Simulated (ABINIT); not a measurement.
PbS (R3m), treated twice.

```xyz
2
Lattice="2.1127 1.2197 3.4519 -2.1127 1.2197 3.4519 0.0000 -2.4395 3.4519" Properties=species:S:1:pos:R:3 pbc="T T T"
Pb    0.0000    0.0000   10.1545
S     0.0000    0.0000    4.9193
```

The cell and positions are those that the Materials Project relaxed with its own functionals (PBE, PBE+U or r2SCAN), kept fixed. This is not the form that PbS usually takes at ambient conditions. Spin-orbit coupling is left out unless a run names it.

The first (ABINIT, G0W0 on LDA, norm-conserving files, 4×4×4 mesh, 54 bands, screening to 108.8 eV, Godby-Needs plasmon pole) moved the gap on the mesh from 0.33 eV to 0.64 eV.

Question: What gap does the second give (ABINIT, QSGW on LDA, norm-conserving files, 4×4×4 mesh, 54 bands, screening to 108.8 eV, Godby-Needs plasmon pole, carried to self-consistency)?

0.71 eV, that is +0.07 eV from the first. Updating levels and orbitals weakens the screening, and without vertex terms the gap overshoots.

The 4×4×4 mesh is coarse for this cell, which bears on the long-range parts of exchange and screening.

Where an edge is built on 6p states of lead, bismuth or thallium, scalar-relativistic gaps usually stand too wide, by a few tenths to over one eV.

Wall times in the study that this comes from, which may hold more runs than are used here (ABINIT, LDA, PbS, 2 atoms, cutoff 32 Ha), all on 8 MPI ranks of Arm Neoverse N1, shared host:

| run | k-mesh | bands | screening cutoff | frequencies | runs | wall time |
| --- | --- | --- | --- | --- | --- | --- |
| SCF | 6×6×6 | – | – | – | 1 | 21 s |
| states at fixed density | 4×4×4 | 58 | – | – | 1 | 19 s |
| screening | 4×4×4 | 54 | 4 Ha | plasmon pole | 1 | 28 s |
| G0W0 self-energy | 4×4×4 | 54 | 4 Ha | plasmon pole | 1 | 7.1 s |
| QSGW self-energy, one cycle | 4×4×4 | 54 | 4 Ha | plasmon pole | 6 | 2.3 to 2.5 min each |
| screening, one cycle | 4×4×4 | 54 | 4 Ha | plasmon pole | 10 | 5.7 to 29 s each |

Each time is that of one step. Some steps read the files of earlier runs, which need not all be listed here.

[Paths, hosts, dates, memory and timing lines, banners, echoed tables and standing remarks are left out of the program output.]

[Logs are printed without paths, hosts, clocks, repeated set-up lines and the standing remarks that a program may print on its own settings, such as how far it seeks lower states.]

[Runs of the session that timed out or met a known fault of the program may be left out.]

[Hosts, paths, dates, database ids (printed as entryN), source tags and the programs' standing remarks are cut or masked in the printed files.]

[G0W0 gaps are taken among the corrected bands and points alone; a level outside them can change the order at an edge.]

[Where the unnamed code stands beside ABINIT at settings called matched, ABINIT's density can come from a denser mesh and the files from another edition; pairs whose starting gaps differed by over 0.03 eV were left out, so agreement reads better than it is.]
